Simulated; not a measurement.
# Ni_C in C (Fd-3m), charge +1, part 2 of 2

Wanted: the geometry of Ni_C at charge +1 in C (Fd-3m), and the states that it brings. We take a cell of 128 host atoms with 1 C taken out and 1 Ni put in.

Plane-wave PAW DFT, PBEsol; relaxation and single points of a defect supercell at fixed charge in a uniform background.

So far: Starting point; Relaxing the atoms, PBEsol.

## (3) Levels and charges at this geometry

Level of this step: plane-wave PAW DFT, PBEsol; single point of a charged defect supercell on the structure relaxed with PBEsol; PAW set soft_1.

Defect states can disperse in a cell of this size, so the energy is taken again at a 2×2×2 shifted mesh, on the relaxed structure. This run also reports how far each state near the gap is spread, and the spin density at the nuclei.

The sampling is now a 2×2×2 shifted mesh.

Input file qp1_M1.point/input.yaml:

```yaml
crystal:
  checkpoint: "../qp1_M1.relax.run"
  host: checkpoint
total_charge: 1
basis:
  ecutwfc: 420
  xc_grid: 2
hamiltonian:
  xc: pbesol
  pseudopotentials: { kind: paw, paw: { folder: soft_1 }, xc_functional: pbe }
kpoints:
  mp_grid: { grid: [2, 2, 2], shift: [0.5, 0.5, 0.5] }
magnetization:
  spin_polarized: true
  initial_magnetization: 1
  spin_locking: { lock_magnetization: hard }
scf:
  occupations: { method: fermi_dirac, width: 0.01 }
  max_iter: 60
output:
  forces: true
  eigenvalues: true
  charged_corrections:
    epsilon: 5.87
    static_epsilon: 5.87
    defect_position: [0.5, 0.5, 0.5]
  eigenstates: { localisation: true }
  populations: true
  efg: {}
checkpoint:
  read: "../qp1_M1.relax.run"
  write: "../qp1_M1.point.run"
  compress: false
  write_wavefunctions: false
  write_every: 100000
```

Started as:

```
$ dft run input.yaml --threads 4 --pin off --max-ram 7536MiB --backend cpu --events-out ev --progress --plain --runs-dir out
```

Numbers of over 12 decimals in the logs are rounded to 6 here.

The log of the run:

```text
[...]
crystal.checkpoint: the structure is that of <dir>, a `relax` run, at its step 10: its result, under pbesol at a charge of 1 e; 128 atoms read, 0 with a starting moment; crystal.structure_sha256 for this input is
[...]
Crystal: 128 atoms, lattice volume = 718.100 Å³
Basis set: ecut = 420 eV, 14163 PW (Γ), exchange–correlation on 144×144×144 points (8 copies of the dense FFT grid, shifted against one another)
Bands: 391, of which v1, the nominal top of the filled ones, is band 263 counted from 1 (262 counted from 0)
Symmetry: 1 space group operations
[...]
k-points: 4 of 8 (time reversal used)
[...]
Stability of the state it starts from, as read at its close in the collinear treatment: not read negative (Ritz values of 1 − χ₀K, real part plus size of imaginary part, from 0.82 to 1.1, by its mixing steps under no symmetry); [...]
Starting moments: Σ|m| = 1 μB on 128 of 128 sites; this step starts from the density that it was given
[...]
iter 1 solved again at ethr=5.06e-5 eV; its pass at ethr=3.10e-3 eV (dr2=2.66e-1 eV) is discarded
[...]
SCF iter  10: F=-37139.213249 eV  HF=-37139.213249 eV  |F-HF|=1.59e-8  |Δ(HF+E_count)|=   3.75e-9  Δρ=1.08e-6 (↑1.08e-6 ↓7.91e-7)  dr2=1.80e-8  dr2_m=4.88e-10  M=1.000 μB ∫|m|=1.056 μB  ethr=1.42e-11  ⟨swp⟩=3.0  Hψ=7360  notcnv=0
SCF 1 converged in 10 iterations: F = -37139.213249 eV  dr2 = 1.80e-8
[...]
SCF converged after 10 iterations
[...]
Magnetization: 1.0000 μB (263.0000 up, 262.0000 down)
Absolute magnetization: 1.0576 μB (∫|ρ↑−ρ↓|, with the PAW one-centre terms)
[...]
Per-site moments (μB) at R_I (Å): [(-4.69466842487271e-5, 0.634171), (0.000307617, 0.634177), (3.680156165263154e-5, 0.633894), [... 125 left out ...]
Free energy (F): -37139.213249 eV
[...]
Internal energy: -37139.213177 eV  (E = F + TS)
E sigma→0 (E₀):  -37139.213213 eV
Entropy (-TS):   -0.000072 eV (-0.001 meV/atom)
Fermi energy:    14.822929 (↑ 14.822930, ↓ 14.158558) eV
[...]
--- Forces (eV/Å), atoms counted from 1 ---
  atom   1  C      0.03413600     0.03402603     0.03377793
  atom   2  C     -0.03221051    -0.03223183    -0.03191225
  [... 51 atoms left out ...]
  atom  54  C      0.27761125     0.16281717     0.16415060
  atom  55  C      0.09714685    -0.22414455    -0.11226239
  [... 5 atoms left out ...]
  atom  61  C      0.09485377    -0.11023416    -0.22282322
  [... 16 atoms left out ...]
  atom  78  C      0.15889609     0.27240582     0.15927320
  [... 5 atoms left out ...]
  atom  84  C      0.14022530     0.14150181     0.25887336
  atom  85  Ni    -0.07490109    -0.07180882    -0.04817144
  atom  86  C     -0.07577289    -0.08171665    -0.13817713
  [... 4 atoms left out ...]
  atom  91  C     -0.21920860    -0.10876201     0.09696953
  [... 17 atoms left out ...]
  atom 109  C     -0.10836456     0.09343293    -0.22241715
  [... 5 atoms left out ...]
  atom 115  C     -0.10841703    -0.22128758     0.09649512
  [... 13 atoms left out ...]
  max |Σ_I F_I| component: 2.05e-5 eV/Å
--- PAW observables at the nuclei: V_zz in 10²¹ V/m², potentials from the cell's mean, atoms counted from 1 ---
  [... 106 lines on atoms farther from the defect left out ...]
  atom  54  C  V_zz =    +0.695477   η = 0.5149   by run symmetry: allowed
            electrostatic potential = -419.520133 V   contact ρ = 860.966672 e/Å³   contact ρ_s (e/Å³): all electrons +0.046357, valence +0.090845
  atom  55  C  V_zz =    -0.285053   η = 0.1885   by run symmetry: allowed
[...]
atom  61  C  V_zz =    -0.285659   η = 0.1612   by run symmetry: allowed
[...]
atom  78  C  V_zz =    +0.679022   η = 0.5404   by run symmetry: allowed
[...]
atom  84  C  V_zz =    +0.510746   η = 0.9429   by run symmetry: allowed
[...]
atom  85  Ni V_zz =    -9.297435   η = 0.1104   by run symmetry: allowed
[...]
atom  86  C  V_zz =    -0.828268   η = 0.0822   by run symmetry: allowed
[...]
atom  91  C  V_zz =    -0.286102   η = 0.1381   by run symmetry: allowed
[...]
atom 109  C  V_zz =    -0.285555   η = 0.1562   by run symmetry: allowed
[...]
atom 115  C  V_zz =    -0.286013   η = 0.1345   by run symmetry: allowed
[...]
--- Charged-cell corrections in eV (Makov–Payne, q = +1.000 e, ε = 5.870) ---
[...]
E_corr1          = +0.395605  (monopole, q²α_M/2εL)
[...]
--- Band table (eV; the first three rows and the last of 8) ---
[...]
[... further k-points left out ...]
--- Löwdin populations: 128 sites ---
  site symbol       q [e]    m [muB]
     0      C      3.9822    -0.0001
     1      C      3.9814     0.0005
  [... 51 atoms left out ...]
    53      C      4.0680     0.0649
    54      C      3.9924     0.0001
  [... 5 atoms left out ...]
    60      C      3.9926    -0.0010
  [... 16 atoms left out ...]
    77      C      4.0690     0.0676
  [... 5 atoms left out ...]
    83      C      4.0797     0.0968
    84     Ni     17.1703     0.2546
    85      C      4.1415     0.2909
  [... 4 atoms left out ...]
    90      C      3.9937    -0.0015
  [... 17 atoms left out ...]
   108      C      3.9927    -0.0012
  [... 5 atoms left out ...]
   114      C      3.9936    -0.0016
  [... 13 atoms left out ...]
  spilling = 0.003366 (of n_electrons = 525.000000)
```

Run time: 5.3 min. Hardware: 4 threads of Arm Neoverse V1, shared host; peak memory 5.6 GiB.

Under PBEsol at a 2×2×2 shifted mesh the largest force component on this structure is 0.28 eV/Å, so it isn't at rest in these settings.

From eigenstates.tsv, first k-point; energies on the run's zero. The participation number counts the atoms that a state is spread over, of 128; bands count from 0.

| spin | band | energy (eV) | occupation | participation | largest share on | share |
| --- | --- | --- | --- | --- | --- | --- |
| down | 256 | 12.135 | 1.00 | 102.5 | Ni85 | 0.02 |
| down | 257 | 12.404 | 1.00 | 115.5 | Ni85 | 0.02 |
| down | 258 | 12.407 | 1.00 | 115.2 | Ni85 | 0.02 |
| down | 259 | 12.870 | 1.00 | 113.6 | Ni85 | 0.02 |
| down | 260 | 13.332 | 1.00 | 112.0 | Ni85 | 0.02 |
| down | 261 | 13.333 | 1.00 | 111.8 | Ni85 | 0.02 |
| down | 262 | 15.168 | 0.00 | 6.5 | Ni85 | 0.29 |
| down | 263 | 15.447 | 0.00 | 7.2 | Ni85 | 0.29 |
| down | 264 | 15.471 | 0.00 | 7.2 | Ni85 | 0.29 |
| down | 265 | 18.273 | 0.00 | 120.2 | C83 | 0.01 |
| down | 266 | 18.277 | 0.00 | 119.8 | C125 | 0.01 |
| up | 257 | 12.392 | 1.00 | 115.8 | Ni85 | 0.01 |
| up | 258 | 12.396 | 1.00 | 115.6 | Ni85 | 0.02 |
| up | 259 | 12.851 | 1.00 | 111.3 | Ni85 | 0.02 |
| up | 260 | 13.316 | 1.00 | 110.7 | Ni85 | 0.02 |
| up | 261 | 13.319 | 1.00 | 110.7 | Ni85 | 0.02 |
| up | 262 | 14.756 | 1.00 | 6.9 | Ni85 | 0.27 |
| up | 263 | 15.284 | 0.00 | 7.6 | Ni85 | 0.27 |
| up | 264 | 15.286 | 0.00 | 7.7 | Ni85 | 0.27 |
| up | 265 | 18.268 | 0.00 | 120.2 | C83 | 0.01 |
| up | 266 | 18.272 | 0.00 | 120.0 | C125 | 0.01 |
| up | 267 | 18.290 | 0.00 | 118.0 | C128 | 0.02 |

Under PBEsol at the first k-point of a 2×2×2 shifted mesh, the highest filled state is spin up, spread over 7 of 128 atoms, and the lowest empty one, 0.41 eV above it, is spin down, spread over 6 of 128 atoms.

Löwdin populations of the atoms near the centre, and their excess over far atoms of the same element, which can also hold differences between inequivalent host sites (the log counts sites from 0):

```
atom  distance from the centre (Å)  electrons  excess
Ni85                          0.06     17.170       -
 C54                          1.74      4.068   0.086
 C84                          1.74      4.080   0.098
 C78                          1.74      4.069   0.087
 C86                          1.82      4.141   0.160
 C91                          2.52      3.994   0.012
C115                          2.52      3.994   0.012
 C61                          2.52      3.993   0.011
```

The largest moments in the atoms' spheres: Ni85 0.27, C86 0.11, C84 0.04, C78 0.03, C54 0.02, C88 0.01 μB.

Isotropic hyperfine couplings from the contact spin densities (Fermi contact term with core polarisation, no dipolar part), the largest:

```
atom  isotope  distance from the centre (Å)  contact spin density (e/Å³)  A (MHz)
 C88      13C                          3.91                        0.134     22.4
 C86      13C                          1.82                        0.123     20.4
 C94      13C                          3.91                        0.121     20.2
C118      13C                          3.91                        0.120     20.0
 C82      13C                          3.90                       0.0764     12.7
Ni85     61Ni                          0.06                       -0.210     12.5
 C84      13C                          1.74                       0.0671     11.2
 C70      13C                          3.90                       0.0592      9.9
 C22      13C                          3.90                       0.0575      9.6
C114      13C                          3.89                       0.0486      8.1
```

## (4) Summary of results

```
charge                                                                 : +1
total moment                                                           : 1.00 μB, locked in the input
energy gained in the first finished relaxation of this state as set up : 12.67 eV, from the randomly displaced start
largest displacement from the ideal sites                              : 0.28 Å
neighbours of Ni85                                                     : C 1.75, C 1.76, C 1.76, C 1.76, C 2.50, C 2.50, C 2.52, C 2.52, C 2.52, C 2.53, C 2.53, C 2.53, C 2.53 Å
correction by place-levels, image charge and alignment (PBEsol)        : 0.51 eV
move of Ni85 off its site                                              : 0.06 Å
highest filled state at the first k-point                              : spin up, spread over 7 of 128 atoms
lowest empty state at the first k-point                                : 0.41 eV above it, spin down, spread over 6 of 128 atoms
```

At charge +1 the cell relaxes by 12.67 eV from its start (a figure that depends in part on that start) in its first finished relaxation; after the last one (PBEsol) atoms stand up to 0.28 Å from the ideal sites; at the first k-point the highest filled state is spread over 7 of 128 atoms and the lowest empty one lies 0.41 eV above it. place-levels (PBEsol) holds charge +1 at 1 μB, and puts (+1/0) at 1.09 eV above the valence top, with a gap of 4.02 eV. The energy fell by 12.669 eV from the randomly displaced start; against the sites as typed, C86 ends farthest off, by 0.28 Å, once the mean shift is taken out. Against a neutral run at the same places, place-levels reads the difference in charge as narrow (1.26 Å where it is widest against the cell, wide from 1.42 Å); the carrier so read can be that of either run. Limits: PBEsol makes the gap too small and tends to spread out bound carriers; force components of up to 0.28 eV/Å remain in a run at the final settings.

[Logs are printed without paths, hosts, clocks, repeated set-up lines and the standing remarks that a program may print on its own settings, such as how far it seeks lower states.]

[Hosts, paths, dates, database ids (printed as entryN), source tags and the programs' standing remarks are cut or masked in the printed files.]

[A defect's name tells the site on which it was built; relaxed atoms can leave that site.]

[For some hosts the program warned that the k-mesh of the response run may be too coarse for force constants and the static dielectric constant; such warnings are not shown here.]
